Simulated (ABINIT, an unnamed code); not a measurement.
# A GW chain in ABINIT: Cu2O (Cuprite)

Wanted: ground state, empty states, screening and self-energy for Cu2O (Cuprite).

Main program and level: ABINIT 10.8.3; LDA and many-body steps on it, plane waves.

This is a report of a sequence of runs, with most program output left out.

The database entry behind the starting cell differs from later determinations by our own check (0.1 to 0.3 % short, probably kX units), so it need not match the best structure at ambient conditions.

In doubt: a PseudoDojo file used here is known to give poor structures and forces, which bears on pressures, cells, forces and phonons.

### Step 1. The structure

It takes space group Pn-3m (No. 224, cubic). Conventional cell: a = 4.260 Å, b = 4.260 Å, c = 4.260 Å, α = 90.00°, β = 90.00°, γ = 90.00°. Cu has 2 O at 1.84 Å nearest. Nearest to O lie 4 Cu at 1.84 Å. Farther neighbours and most contacts between anions are not listed.

The cell and positions come from the Crystallography Open Database and are kept as given unless a step says otherwise.

### Step 2. Ground state

This step: ABINIT 10.8.3; DFT, LDA, plane waves, norm-conserving pseudopotentials.

The ground-state density comes first.

File run.abi:

```
acell 3*1.0 Angstrom
rprim 
  4.260000000000 0.000000000000 0.000000000000
  0.000000000000 4.260000000000 0.000000000000
  0.000000000000 0.000000000000 4.260000000000
ntypat 2
znucl 29 8
natom 6
typat 1 1 1 1 2 2
xred 
  0.250000000000 0.250000000000 0.250000000000
  0.250000000000 0.750000000000 0.750000000000
  0.750000000000 0.750000000000 0.250000000000
  0.750000000000 0.250000000000 0.750000000000
  0.000000000000 0.000000000000 0.000000000000
  0.500000000000 0.500000000000 0.500000000000
pp_dirpath "pseudos"
pseudos "Cu.upf, O.upf"
ecut 38
ngkpt 6 6 6
nshiftk 1
shiftk 0 0 0
kptopt 1
chksymbreak 0
nband 51
occopt 1
tolvrs 1e-10
nstep 60
prtwf 0
optforces 0
optstress 0
indata_prefix "in"
outdata_prefix "out"
tmpdata_prefix "tmp"
```

Run with:

```bash
$ OMP_NUM_THREADS=1 mpirun -n 16 abinit run.abi > log
```

Wall time 62 s (16 MPI ranks of Arm Neoverse N1, shared host); peak memory 1.3 GiB.

This step gave:

```
total energy               : -21517.8523 eV
gap                        : 0.5080 eV
k of the valence top       : 0, 0, 0
k of the conduction bottom : 0, 0, 0
least direct gap           : 0.5080 eV
```

The gap is direct, at Γ.

### Step 3. Bands along the symmetry lines

Levels along a band path, at the cheap level, show where the edges lie and whether the meshes to come will hold them.

File run.abi:

```
acell 3*1.0 Angstrom
rprim 
  4.260000000000 0.000000000000 0.000000000000
  0.000000000000 4.260000000000 0.000000000000
  0.000000000000 0.000000000000 4.260000000000
ntypat 2
znucl 29 8
natom 6
typat 1 1 1 1 2 2
xred 
  0.250000000000 0.250000000000 0.250000000000
  0.250000000000 0.750000000000 0.750000000000
  0.750000000000 0.750000000000 0.250000000000
  0.750000000000 0.250000000000 0.750000000000
  0.000000000000 0.000000000000 0.000000000000
  0.500000000000 0.500000000000 0.500000000000
pp_dirpath "pseudos"
pseudos "Cu.upf, O.upf"
ecut 38
iscf -2
irdden 1
kptopt 0
nkpt 50
kpt 
  0.00000000 0.00000000 0.00000000
  0.00000000 0.06250000 0.00000000
  0.00000000 0.12500000 0.00000000
  0.00000000 0.18750000 0.00000000
  0.00000000 0.25000000 0.00000000
  0.00000000 0.31250000 0.00000000
  0.00000000 0.37500000 0.00000000
  0.00000000 0.43750000 0.00000000
  0.00000000 0.50000000 0.00000000
  0.06250000 0.50000000 0.00000000
  0.12500000 0.50000000 0.00000000
  0.18750000 0.50000000 0.00000000
  0.25000000 0.50000000 0.00000000
  0.31250000 0.50000000 0.00000000
  0.37500000 0.50000000 0.00000000
  0.43750000 0.50000000 0.00000000
  0.50000000 0.50000000 0.00000000
  0.43750000 0.43750000 0.00000000
  0.37500000 0.37500000 0.00000000
  0.31250000 0.31250000 0.00000000
  0.25000000 0.25000000 0.00000000
  0.18750000 0.18750000 0.00000000
  0.12500000 0.12500000 0.00000000
  0.06250000 0.06250000 0.00000000
  0.00000000 0.00000000 0.00000000
  0.06250000 0.06250000 0.06250000
  0.12500000 0.12500000 0.12500000
  0.18750000 0.18750000 0.18750000
  0.25000000 0.25000000 0.25000000
  0.31250000 0.31250000 0.31250000
  0.37500000 0.37500000 0.37500000
  0.43750000 0.43750000 0.43750000
  0.50000000 0.50000000 0.50000000
  0.43750000 0.50000000 0.43750000
  0.37500000 0.50000000 0.37500000
  0.31250000 0.50000000 0.31250000
  0.25000000 0.50000000 0.25000000
  0.18750000 0.50000000 0.18750000
  0.12500000 0.50000000 0.12500000
  0.06250000 0.50000000 0.06250000
  0.00000000 0.50000000 0.00000000
  0.50000000 0.50000000 0.50000000
  0.50000000 0.50000000 0.43750000
  0.50000000 0.50000000 0.37500000
  0.50000000 0.50000000 0.31250000
  0.50000000 0.50000000 0.25000000
  0.50000000 0.50000000 0.18750000
  0.50000000 0.50000000 0.12500000
  0.50000000 0.50000000 0.06250000
  0.50000000 0.50000000 0.00000000
istwfk *1
nband 51
nbdbuf 2
tolwfr 1e-08
nstep 40
prtwf 0
prtvol 0
indata_prefix "in"
outdata_prefix "out"
tmpdata_prefix "tmp"
```

Elapsed: 59 s, on 16 MPI ranks; peak memory 1.3 GiB.

This step gave:

- gap: 0.5080 eV
- k of the valence top: 0, 0, 0
- k of the conduction bottom: 0, 0, 0
- least direct gap: 0.5080 eV

The gap is 0.508 eV, as in the run before at this level.

The electronic bands at the labelled points (eV, zero at the top of the highest filled band):

```csv
point,band 41,band 42,band 43,band 44,band 45,band 46,band 47,band 48
Γ,-1.45,0.00,0.00,0.00,0.51,1.19,1.19,7.82
halfway,-1.50,-1.36,-0.16,-0.16,1.03,2.13,2.56,6.96
X,-1.17,-1.17,-0.42,-0.42,2.23,2.23,4.21,4.21
halfway,-1.22,-1.22,-0.56,-0.56,2.21,2.21,3.87,3.87
M,-1.19,-1.19,-0.67,-0.67,1.89,1.89,3.80,3.80
halfway,-1.46,-1.21,-0.57,-0.30,1.44,2.51,3.13,5.35
Γ,-1.45,0.00,0.00,0.00,0.51,1.19,1.19,7.82
halfway,-1.47,-0.84,-0.84,-0.50,1.83,3.12,3.12,4.57
R,-1.05,-0.54,-0.54,-0.54,2.40,2.40,2.40,4.81
halfway,-1.23,-1.07,-0.73,-0.57,2.28,2.86,3.05,4.44
X,-1.17,-1.17,-0.42,-0.42,2.23,2.23,4.21,4.21
jump to R,-1.05,-0.54,-0.54,-0.54,2.40,2.40,2.40,4.81
halfway,-0.93,-0.93,-0.91,-0.58,1.74,3.25,3.25,3.45
M,-1.19,-1.19,-0.67,-0.67,1.89,1.89,3.80,3.80
```

### Step 4. Empty states on the mesh, 4×4×4 mesh, 165 bands

The sums over transitions need many empty states on a uniform mesh; this step solves for them.

File run.abi:

```
acell 3*1.0 Angstrom
rprim 
  4.260000000000 0.000000000000 0.000000000000
  0.000000000000 4.260000000000 0.000000000000
  0.000000000000 0.000000000000 4.260000000000
ntypat 2
znucl 29 8
natom 6
typat 1 1 1 1 2 2
xred 
  0.250000000000 0.250000000000 0.250000000000
  0.250000000000 0.750000000000 0.750000000000
  0.750000000000 0.750000000000 0.250000000000
  0.750000000000 0.250000000000 0.750000000000
  0.000000000000 0.000000000000 0.000000000000
  0.500000000000 0.500000000000 0.500000000000
pp_dirpath "pseudos"
pseudos "Cu.upf, O.upf"
ecut 38
ngkpt 4 4 4
nshiftk 1
shiftk 0 0 0
kptopt 1
chksymbreak 0
iscf -2
irdden 1
istwfk *1
nband 165
nbdbuf 14
tolwfr 1e-09
nstep 60
prtvol 0
indata_prefix "in"
outdata_prefix "out"
tmpdata_prefix "tmp"
```

The job ended after 58 s (16 MPI ranks; peak memory 1.3 GiB).

Numbers from this step:

```
gap                                                           : 0.5080 eV
k of the valence top                                          : 0, 0, 0
k of the conduction bottom                                    : 0, 0, 0
least direct gap                                              : 0.5080 eV
k points computed                                             : 10
lowest point of the top converged band, above the valence top : 63.6488 eV
```

On this mesh the gap is 0.508 eV.

### Step 5. Screening, 4×4×4 mesh, 151 bands, screening to 119.7 eV

The RPA dielectric matrix is built and inverted for each q.

This step: RPA screening on LDA, plane waves, norm-conserving pseudopotentials.

Edit run.abi of step 4 so:

```diff
@@ -24,10 +24,11 @@
 chksymbreak 0
-iscf -2
-irdden 1
 istwfk *1
-nband 165
-nbdbuf 14
-tolwfr 1e-09
-nstep 60
-prtvol 0
+occopt 1
+irdwfk 1
+optdriver 3
+nband 151
+ecuteps 4.4
+inclvkb 2
+awtr 1
+symchi 1
 indata_prefix "in"
```

The job ended after 2.3 min (16 MPI ranks; peak memory 6 GiB).

This step gave:

- ε∞ with local fields, on this mesh, along the program's q direction: 11.41
- the same without local fields: 12.07
- plasma frequency: 39.62 eV
- plane waves in the screening matrix: 251

Local fields lower ε∞ by 5 %.

### Step 6. Self-energy, 4×4×4 mesh, 151 bands, screening to 119.7 eV

The self-energy is evaluated for the states that the input lists, and the levels follow from it, in one-shot runs by the linearised quasiparticle equation.

This step: G0W0 on LDA, plane waves, norm-conserving pseudopotentials.

Edit run.abi of step 5 so:

```diff
@@ -27,8 +27,15 @@
 irdwfk 1
-optdriver 3
+optdriver 4
 nband 151
+gwcalctyp 0
+ecutsigx 38
+symsigma 1
+nkptgw 1
+kptgw 
+  0.0000000000 0.0000000000 0.0000000000
+bdgw 
+  42 47
 ecuteps 4.4
-inclvkb 2
-awtr 1
-symchi 1
+irdscr 1
+ppmodel 1
 indata_prefix "in"
```

The job ended after 8 s (16 MPI ranks; peak memory 3.3 GiB).

Numbers from this step:

```yaml
g0w0_gap_on_the_points_computed: 1.364 eV
starting_gap_on_the_mesh: 0.5080 eV
k_of_the_valence_top: 0, 0, 0
k_of_the_conduction_bottom: 0, 0, 0
z_at_the_valence_top: 0.749
z_at_the_conduction_bottom: 0.758
least_direct_g0w0_gap_on_the_computed_points: 1.364 eV
```

The gap on the mesh goes from 0.51 eV to 1.36 eV, a correction of +0.86 eV.

Limits: finite bands, cutoff and mesh; d shell near the gap, gap tends to lie low; coarse k mesh. v1 is the top filled band, c1 the lowest empty one. Levels before and after the correction, in eV, zero at the valence-band top of each column:

|  | conduction bottom | valence top |
| --- | --- | --- |
| Kohn-Sham | 0.51 | 0.00 |
| G0W0 | 1.36 | 0.00 |

```csv
,level,energy (eV)
Kohn-Sham,Γ v3-v1,0.000
Kohn-Sham,Γ c1,0.508
Kohn-Sham,Γ c2-c3,1.194
G0W0,Γ v3-v1,0.000
G0W0,Γ c1,1.364
G0W0,Γ c2-c3,1.461
```

### Step 7. Where the time went

Times are wall times on 16 MPI ranks of Arm Neoverse N1, shared host, good to a factor of about two.

```
                          step     time  share  memory (GiB)
                  ground state     62 s   19 %           1.3
bands along the symmetry lines     59 s   18 %           1.3
      empty states on the mesh     58 s   18 %           1.3
                     screening  2.3 min   42 %             6
                   self-energy      8 s    2 %           3.3
```

### Step 8. Results

```json
{
  "LDA gap": "0.51 eV, direct",
  "G0W0 gap on the mesh": "1.36 eV",
  "GW settings": "4×4×4 mesh, 151 bands, screening to 119.7 eV, Godby-Needs plasmon pole",
  "known limits": "not at the basis limit; d shell near the gap, gap tends to lie low; coarse k mesh"
}
```

What this shows: G0W0 moves the gap on the mesh from 0.51 eV to 1.36 eV (+0.86 eV), with Z of 0.75 and 0.76 at the edges. Local fields lower the RPA ε∞ on this mesh from 12.07 to 11.41. Only 1 of the mesh's irreducible points was corrected, so a valley elsewhere could overtake. The dearest step here is «screening». Bands and cutoff are finite, so the gap is not at the basis limit. The miss can reach some tenths of an eV and take either sign; the mesh is an error of its own. In the G0W0 run levels were corrected at 1 k point alone, so a gap called «on the mesh» is the least over those, and an edge elsewhere would be missed. The 4×4×4 mesh is coarse for this cell, which bears on the long-range parts of exchange and screening. A d shell, filled or nearly so, lies near the gap. One-shot GW converges very slowly in bands there, not always from below, and on a semilocal start the gap tends to come out low; starts rich in exact exchange can overshoot instead.

[Paths, hosts, dates, memory and timing lines, banners, echoed tables and standing remarks are left out of the program output.]

[Logs are printed without paths, hosts, clocks, repeated set-up lines and the standing remarks that a program may print on its own settings, such as how far it seeks lower states.]

[Runs of the session that timed out or met a known fault of the program may be left out.]

[Hosts, paths, dates, database ids (printed as entryN), source tags and the programs' standing remarks are cut or masked in the printed files.]

[G0W0 gaps are taken among the corrected bands and points alone; a level outside them can change the order at an edge.]

[Where the unnamed code stands beside ABINIT at settings called matched, ABINIT's density can come from a denser mesh and the files from another edition; pairs whose starting gaps differed by over 0.03 eV were left out, so agreement reads better than it is.]
